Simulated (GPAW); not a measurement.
**Angle-resolved view of bilayer T-TiS2**

Wanted: the bands by layer, the work function or ionisation potential, and valence spectra of bilayer T-TiS2.

Main program and level: GPAW 26.7.0; DFT, PBEsol, PAW datasets of GPAW, plane waves, scalar-relativistic.

Report form: the programs' logs are mostly left out.

The database entry behind the starting cell is an old determination (1949), so it need not match the best structure at ambient conditions.

### 1. The structure

It takes space group P-3m1 (No. 164, trigonal). The conventional cell has a = 3.412 Å, b = 3.412 Å, c = 5.695 Å, α = 90.00°, β = 90.00°, γ = 120.00°. Nearest to Ti lie 6 S at 2.43 Å. Nearest to S lie 3 Ti at 2.43 Å. Farther neighbours and most contacts between anions are not listed.

Coordinates:

```cif
data_structure
_symmetry_space_group_name_H-M 'P-3m1'
_symmetry_Int_Tables_number 164
_cell_length_a 3.4120
_cell_length_b 3.4120
_cell_length_c 5.6950
_cell_angle_alpha 90.000
_cell_angle_beta 90.000
_cell_angle_gamma 120.000
_cell_volume 57.42
loop_
_atom_site_label
_atom_site_type_symbol
_atom_site_symmetry_multiplicity
_atom_site_Wyckoff_symbol
_atom_site_fract_x
_atom_site_fract_y
_atom_site_fract_z
_atom_site_occupancy
Ti1 Ti 1 a 0.00000 0.00000 0.00000 1
S1 S 2 d 0.66667 0.33333 0.75000 1
```

### 2. The crystal that the slab is cut from

The crystal itself, as given and without relaxation, is the reference for what the surface changes.

File run.py:

```python
import json
import numpy as np
from ase import Atoms
from ase.parallel import paropen
from gpaw import GPAW, PW, FermiDirac, Mixer, MixerDif, setup_paths

setup_paths.insert(0, '.')
atoms = Atoms(['Ti', 'S', 'S'],
              cell=[[3.412, 0.0, 0.0], [-1.706, 2.954879, 0.0], [0.0, 0.0, 5.695]],
              scaled_positions=[[0.0, 0.0, 0.0], [0.666667, 0.333333, 0.75], [0.333333, 0.666667, 0.25]],
              pbc=(True, True, True))
params = dict(mode=PW(420),
              xc='PBEsol',
              kpts={'size': (12, 12, 6), 'gamma': True},
              occupations=FermiDirac(0.02),
              nbands=-12,
              maxiter=200,
              txt='gs.txt')
atoms.calc = calc = GPAW(**params)
atoms.get_potential_energy()
ef = calc.get_fermi_level()
nk, ns = len(calc.get_ibz_k_points()), calc.get_number_of_spins()
out = dict(free=atoms.get_potential_energy(force_consistent=True), ef=ef, nel=calc.get_number_of_electrons(), cell=atoms.cell[:], frac=atoms.get_scaled_positions(wrap=False),
           eig=[[calc.get_eigenvalues(k, s) for k in range(nk)] for s in range(ns)], forces=atoms.get_forces(apply_constraint=False))
out['site_potential'] = calc.get_atomic_electrostatic_potentials()
dense = calc.fixed_density(kpts={'size': (12, 12, 6), 'gamma': True}, txt='dos.txt')
out['eig_dense'] = [[dense.get_eigenvalues(k, s) for k in range(len(dense.get_ibz_k_points()))] for s in range(ns)]
dos = dense.dos(shift_fermi_level=False)
e = ef + np.arange(-30, 12, 0.05)
out['e'], out['dos'] = e - ef, dos.raw_dos(e, width=0.1)
with paropen('out.json', 'w') as f:
    json.dump(out, f, default=lambda a: a.tolist())
```

Launch:

```console
gpaw-setup -f PBEsol Ti > setup.log
gpaw-setup -f PBEsol S > setup.log
OMP_NUM_THREADS=1 mpirun -n 4 gpaw python run.py > run.log
```

Wall time 67 s (4 MPI ranks of Intel Xeon Platinum 8488C (Sapphire Rapids), shared host); 4.5 min of CPU time.

Numbers from this step:

```yaml
free_energy: -19.85 eV
fermi_energy: 5.770 eV
dos_at_the_fermi_level: 0.533 states/eV/cell
```

The DOS has structure finer than the step of the table below, so its rows give means over 1 eV, whole bins alone (the curve runs from -14.9 to 7.9 eV). Peaks (eV: height): -11.9: 6.75, -4.4: 4.12, -2.7: 8.02, -1.4: 3.26, 0.7: 3.07, 1.5: 6.57, 3.3: 3.90.

Table of DOS by E, zero at the Fermi level; means over each step:

```
E (eV)  DOS (states/eV/cell)
   -14                0.0673
   -13                 0.802
   -12                  3.13
   -11                     0
   -10                     0
    -9                     0
    -8                     0
    -7                     0
    -6                8.0e-4
    -5                  1.33
    -4                  2.49
    -3                  3.83
    -2                  2.55
    -1                  1.59
     0                 0.857
     1                  2.64
     2                  2.72
     3                  2.41
     4                  1.59
     5               0.00445
     6                 0.376
     7                  1.70
```

The DOS rests on a finite mesh, so a small value at the Fermi level is uncertain.

### 3. Relaxing the atoms

System of this step: TiS2. The cell holds 6 atoms: 4 S and 2 Ti. Its edges and angles: a = 3.412 Å, b = 3.412 Å, c = 23.543 Å, α = 90.0°, β = 90.0°, γ = 120.0°. It derives from TiS2. How the cell was made: sheets cut from a layered crystal; 2 sheets. Regions: L1, 1 atom (1 S); L2, 1 atom (1 Ti); L3, 1 atom (1 S); rest, 3 atoms (2 S and 1 Ti). Vacuum lies along c.

Levels and vacuum steps follow bond lengths, so the atoms are relaxed first.

File run.py:

```python
import json
import numpy as np
from ase import Atoms
from ase.parallel import paropen
from gpaw import GPAW, PW, FermiDirac, Mixer, MixerDif, setup_paths
from ase.constraints import FixAtoms
from ase.optimize import BFGS

setup_paths.insert(0, '.')
atoms = Atoms(['S', 'Ti', 'S', 'S', 'Ti', 'S'],
              cell=[[3.412, 0.0, 0.0], [-1.706, 2.954879, 0.0], [0.0, 0.0, 23.5425]],
              scaled_positions=[[0.333333, 0.666667, 0.681427], [0.0, 0.0, 0.620951], [0.666667, 0.333333, 0.560476], [0.333333, 0.666667, 0.439524], [0.0, 0.0, 0.379049], [0.666667, 0.333333, 0.318573]],
              pbc=(True, True, True))
params = dict(mode=PW(420),
              xc='PBEsol',
              kpts={'size': (6, 6, 1), 'gamma': True},
              occupations=FermiDirac(0.02),
              nbands=-8,
              maxiter=200,
              txt='gs.txt',
              mixer=Mixer(0.05, 8, 80))
atoms.calc = calc = GPAW(**params)
opt = BFGS(atoms, trajectory='relax.traj', logfile='relax.log')
done = opt.run(fmax=0.03, steps=45)
atoms.get_potential_energy()
ef = calc.get_fermi_level()
nk, ns = len(calc.get_ibz_k_points()), calc.get_number_of_spins()
out = dict(free=atoms.get_potential_energy(force_consistent=True), ef=ef, nel=calc.get_number_of_electrons(), cell=atoms.cell[:], frac=atoms.get_scaled_positions(wrap=False),
           eig=[[calc.get_eigenvalues(k, s) for k in range(nk)] for s in range(ns)], forces=atoms.get_forces(apply_constraint=False), done=bool(done))
out['v'] = calc.get_electrostatic_potential().mean(axis=(0, 1))
with paropen('out.json', 'w') as f:
    json.dump(out, f, default=lambda a: a.tolist())
```

Launch:

```console
gpaw-setup -f PBEsol S > setup.log
gpaw-setup -f PBEsol Ti > setup.log
OMP_NUM_THREADS=1 mpirun -n 4 gpaw python run.py > run.log
```

Wall time 50 s (4 MPI ranks); 3.3 min of CPU time.

The steps of the relaxation:

| step | energy less that of the first step (eV) | largest force (eV/Å) |
| --- | --- | --- |
| 1 | 0.0000 | 0.2221 |
| 2 | -0.0025 | 0.1898 |
| 3 | -0.0081 | 0.0172 |

The atoms that moved most (Å):

```
atom     dx     dy      dz  length
  S6  0.000  0.000   0.020   0.020
  S1  0.000  0.000  -0.020   0.020
  S4  0.000  0.000  -0.019   0.019
  S3  0.000  0.000   0.019   0.019
```

The relaxed structure:

```xyz
6
Lattice="3.4120 0.0000 0.0000 -1.7060 2.9549 0.0000 0.0000 0.0000 23.5425" Properties=species:S:1:pos:R:3
S     0.0000    1.9699   16.0222
Ti    0.0000    0.0000   14.6169
S     1.7060    0.9850   13.2144
S     0.0000    1.9699   10.3281
Ti    0.0000    0.0000    8.9256
S     1.7060    0.9850    7.5203
```

Numbers from this step:

- free energy: -39.59 eV
- Fermi energy: -0.2054 eV
- work function, upper face: 5.828 eV
- work function, lower face: 5.828 eV

The relaxation ends 1.4 meV an atom lower, with a reported largest force of 0.017 eV/Å.

### 4. Bands by layer

The main run: bands along the zone's path, each state's share in the top and middle regions, the DOS and the planar potential.

File run.py:

```python
import json
import numpy as np
from ase import Atoms
from ase.parallel import paropen
from gpaw import GPAW, PW, FermiDirac, Mixer, MixerDif, setup_paths

setup_paths.insert(0, '.')
atoms = Atoms(['S', 'Ti', 'S', 'S', 'Ti', 'S'],
              cell=[[3.412, 0.0, 0.0], [-1.706, 2.954879, 0.0], [0.0, 0.0, 23.5425]],
              scaled_positions=[[0.333334, 0.666668, 0.680564], [-0.0, -0.0, 0.620872], [0.666666, 0.333332, 0.5613], [0.333334, 0.666668, 0.4387], [0.0, 0.0, 0.379128], [0.666666, 0.333332, 0.319436]],
              pbc=(True, True, True))
params = dict(mode=PW(420),
              xc='PBEsol',
              kpts={'size': (12, 12, 1), 'gamma': True},
              occupations=FermiDirac(0.02),
              nbands=-8,
              maxiter=200,
              txt='gs.txt',
              mixer=Mixer(0.05, 8, 80))
atoms.calc = calc = GPAW(**params)
atoms.get_potential_energy()
ef = calc.get_fermi_level()
nk, ns = len(calc.get_ibz_k_points()), calc.get_number_of_spins()
out = dict(free=atoms.get_potential_energy(force_consistent=True), ef=ef, nel=calc.get_number_of_electrons(), cell=atoms.cell[:], frac=atoms.get_scaled_positions(wrap=False),
           eig=[[calc.get_eigenvalues(k, s) for k in range(nk)] for s in range(ns)], forces=atoms.get_forces(apply_constraint=False))
out['v'] = calc.get_electrostatic_potential().mean(axis=(0, 1))
out['site_potential'] = calc.get_atomic_electrostatic_potentials()
dos = calc.dos(shift_fermi_level=False)
e = ef + np.arange(-30, 12, 0.05)
out['e'], out['dos'] = e - ef, dos.raw_dos(e, width=0.12)
kpts = [[0.333333, 0.333333, 0.0], [0.316667, 0.316667, 0.0], [0.3, 0.3, 0.0], [0.283333, 0.283333, 0.0], ..., [0.35, 0.3, 0.0]]  # list cut here
bands = calc.fixed_density(kpts=kpts, symmetry='off', txt='bands.txt', convergence={'bands': -2})
out['band_e'] = [[bands.get_eigenvalues(k, s) for k in range(len(kpts))] for s in range(ns)]
bands.write('bands.gpw', mode='all')
with paropen('out.json', 'w') as f:
    json.dump(out, f, default=lambda a: a.tolist())
```

The job ended after 78 s (4 MPI ranks).

This step gave:

* free energy: -39.64 eV
* Fermi energy: -0.2083 eV
* work function, upper face: 5.827 eV
* work function, lower face: 5.827 eV
* DOS at the Fermi level: 0.915 states/eV/cell

A(k,E), total over k along the path and E. Zero: Fermi level.

Values in eV⁻¹, 12 rows by 16 columns, each cell a mean:
```
3.94 3.97 3.59 3.25 3.60 3.53 2.56 3.07 3.49 2.62 2.04 1.99 2.03 2.15 3.10 3.89
0.51 0.62 1.05 1.59 1.87 2.93 5.42 3.96 2.40 2.24 2.04 1.75 1.62 2.05 1.22 0.53
0.19 0.21 0.28 0.61 1.36 3.32 4.28 4.37 2.20 1.16 0.77 0.97 1.08 0.46 0.23 0.19
0.26 0.38 1.48 2.17 3.19 3.18 1.01 1.81 3.50 3.59 3.16 2.37 2.02 0.82 0.35 0.26
2.21 2.59 1.83 2.53 2.56 1.08 1.36 1.18 1.78 1.12 1.80 2.54 2.71 3.69 2.80 2.17
4.66 4.36 4.78 3.45 2.74 2.90 3.91 3.44 2.61 3.73 3.21 3.73 4.35 4.51 4.66 4.71
1.66 2.62 2.28 3.19 2.55 1.93 0.88 1.36 2.40 2.57 2.66 1.72 1.21 1.23 2.27 1.72
5.20 3.82 3.81 2.71 1.94 1.32 1.21 1.25 1.57 2.51 2.84 2.08 1.97 2.06 2.50 5.00
0.78 0.97 0.54 0.36 0.64 1.09 1.16 1.14 0.91 0.45 0.91 2.08 1.87 2.06 2.10 0.91
0.16 0.15 0.13 0.10 0.10 0.13 0.16 0.15 0.11 0.10 0.13 0.31 0.69 0.49 0.23 0.16
0.07 0.07 0.06 0.06 0.05 0.06 0.06 0.06 0.05 0.05 0.06 0.09 0.11 0.10 0.08 0.08
0.05 0.04 0.04 0.04 0.03 0.03 0.03 0.03 0.03 0.04 0.04 0.05 0.05 0.05 0.05 0.05
```
Columns: k along the path (Å⁻¹) from 0 to 2.90; rows upwards: E (eV) from -7.7 to 1.52.

A(k,E), top over k along the path and E. Zero: Fermi level.

Ten even steps from '0' (0.01 eV⁻¹) to '9' (2.57 eV⁻¹), each cell a mean:
```
776655555433223466555555555567
445555445664346521111111113454
000112233359996444321111133100
000000000014841111233343310000
000000001236464211000111000000
000000122463235543210000000000
000013224520002445543222100000
001231133321112321244444531000
234212323101110121012222354432
864455442111221134322333335578
345664344457876434444566777543
113433332331113422332211112311
232124554210001244443211111232
854454332222222223333222233358
344421111111111111122111111243
000000000111111100001321123210
000000000000000000000023221000
000000000000000000000000000000
000000000000000000000000000000
000000000000000000000000000000
000000000000000000000000000000
000000000000000000000000000000
```
Columns: k along the path (Å⁻¹) from 0 to 2.90; rows upwards: E (eV) from -7.7 to 1.52.

A(k,E), middle over k along the path and E. Zero: Fermi level.

Ten even steps from '_' (0.01 eV⁻¹) to '@' (2.45 eV⁻¹), each cell a mean:
```
::::::::------------------------==--::::....______......::::
..::::::::::::----++++--::--==--....________________..::::..
__________......::::--++++++==------::......____..::::______
____________________..==@@++..........::--------::..________
________________..::==%%++%%++::....________________________
____________::----++%%==::--##**==--::..____________________
________..==----**##==..__..--++++****++==----::..__________
____..--==::::======::::....::==::..--++++********--::..____
--==++--..::==--==..__......__..--......::--::::--**++==----
@@%%++++++**++++::..............--++--------------==**##%%@@
==++**####**==++====++******++==--++**++++**##%%%%%%%%++++==
..::==++--::--::::----......::--::::--::::::......::--++::..
::==--....====----..__________..------==::::::........::==::
@@**====****==::..................::====--------------==++@@
**######++--::::::..............::::::====::........::==****
........__________..::::::::::..________::==--::::--++==....
__________________________________________..--====--..______
____________________________________________________________
____________________________________________________________
____________________________________________________________
____________________________________________________________
____________________________________________________________
```
Columns: k along the path (Å⁻¹) from 0 to 2.90; rows upwards: E (eV) from -7.7 to 1.52.

Peaks of A(k,E) at the labelled points: for each region the eleven nearest the zero at most, each over 6 % of that point's highest, and the highest may be left out; weight and spread sum the levels within three half widths or 0.3 eV, so near peaks share levels. Peaks of the spectral function, the first 40 of 60 rows:

| point | weight on | E (eV) | A (1/eV) | weight near the peak | rms spread of levels (eV) |
| --- | --- | --- | --- | --- | --- |
| K | total | -4.22 | 8.871 | 6 | 0.13 |
| K | total | -2.5 | 8.209 | 6 | 0.181 |
| K | total | 1.08 | 4.925 | 2 | 0.007 |
| K | top | -4.2 | 2.884 | 1.813 | 0.12 |
| K | top | -2.5 | 2.544 | 1.921 | 0.185 |
| K | top | 1.08 | 2.102 | 0.859 | 0.007 |
| K | middle | -4.34 | 3.57 | 2.374 | 0.134 |
| K | middle | -2.5 | 3.121 | 2.157 | 0.175 |
| K | middle | 1.08 | 0.72 | 0.282 | 0.007 |
| Γ | total | -5.06 | 2.264 | 1 | 0 |
| Γ | total | -4.3 | 2.323 | 1 | 0 |
| Γ | total | -2.84 | 8.585 | 4 | 0.011 |
| Γ | total | -1.88 | 2.464 | 1 | 0 |
| Γ | total | -0.72 | 2.726 | 1 | 0 |
| Γ | total | 0 | 9.036 | 8 | 0.216 |
| Γ | total | 0.42 | 9.671 | 6 | 0.183 |
| Γ | total | 1.02 | 3.165 | 2 | 0.173 |
| Γ | total | 1.36 | 2.805 | 2 | 0.173 |
| Γ | top | -5.06 | 0.719 | 0.314 | 0 |
| Γ | top | -4.3 | 0.896 | 0.39 | 0 |
| Γ | top | -2.84 | 3.065 | 1.429 | 0.011 |
| Γ | top | -1.88 | 0.832 | 0.336 | 0 |
| Γ | top | -0.72 | 0.897 | 0.33 | 0 |
| Γ | top | 0 | 2.653 | 2.829 | 0.211 |
| Γ | top | 0.42 | 4.004 | 2.281 | 0.166 |
| Γ | top | 1.02 | 1.138 | 0.647 | 0.172 |
| Γ | top | 1.36 | 0.859 | 0.647 | 0.172 |
| Γ | middle | -5.06 | 0.826 | 0.372 | 0 |
| Γ | middle | -4.3 | 0.531 | 0.22 | 0 |
| Γ | middle | -2.84 | 2.455 | 1.142 | 0.011 |
| Γ | middle | -1.88 | 0.801 | 0.329 | 0 |
| Γ | middle | -0.72 | 0.932 | 0.339 | 0 |
| Γ | middle | 0 | 3.73 | 2.341 | 0.185 |
| Γ | middle | 0.4 | 1.676 | 2.341 | 0.185 |
| Γ | middle | 1.04 | 0.89 | 0.706 | 0.169 |
| Γ | middle | 1.36 | 1.086 | 0.706 | 0.169 |
| M | total | -5.34 | 4.25 | 2 | 0.024 |
| M | total | -4.32 | 2.643 | 2 | 0.182 |
| M | total | -3.96 | 2.682 | 2 | 0.182 |
| M | total | -2.84 | 7.641 | 4 | 0.064 |

The planar mean, electrostatic potential oscillates, so the rows of the table below give means over windows of 1 Å about each position, cut where the curve ends. Its maxima inside the range that stand out by 2 % of the span (Å: eV): 8.2: -5.57, 9.7: -5.66, 11.8: 4.96, 13.9: -5.66, 15.3: -5.57. Its minima: 7.6: -15.7, 8.9: -14.3, 10.3: -15.9, 13.2: -15.9, 14.6: -14.3, 16.0: -15.7.

From the Fermi level. Planar mean, electrostatic potential against z; means over each step:

| z (Å) | planar mean, electrostatic potential (eV) |
| --- | --- |
| 0 | 5.83 |
| 1 | 5.83 |
| 2 | 5.83 |
| 3 | 5.83 |
| 4 | 5.83 |
| 5 | 5.80 |
| 6 | 5.29 |
| 7 | -3.96 |
| 8 | -9.26 |
| 9 | -11.4 |
| 10 | -10.4 |
| 11 | -1.19 |
| 12 | 4.10 |
| 13 | -9.16 |
| 14 | -8.51 |
| 15 | -9.72 |
| 16 | -10.9 |
| 17 | 2.89 |
| 18 | 5.70 |
| 19 | 5.82 |
| 20 | 5.83 |
| 21 | 5.83 |
| 22 | 5.83 |
| 23 | 5.83 |

[end of part 1 of 2]

[Logs are printed without paths, hosts, clocks, repeated set-up lines and the standing remarks that a program may print on its own settings, such as how far it seeks lower states.]

[Hosts, paths, dates, database ids (printed as entryN), source tags and the programs' standing remarks are cut or masked in the printed files.]

[Maps of the electrostatic potential energy from the unnamed code leave out the sawtooth potential of an applied field or a dipole correction, so their vacuum need not be flat; work functions include it.]
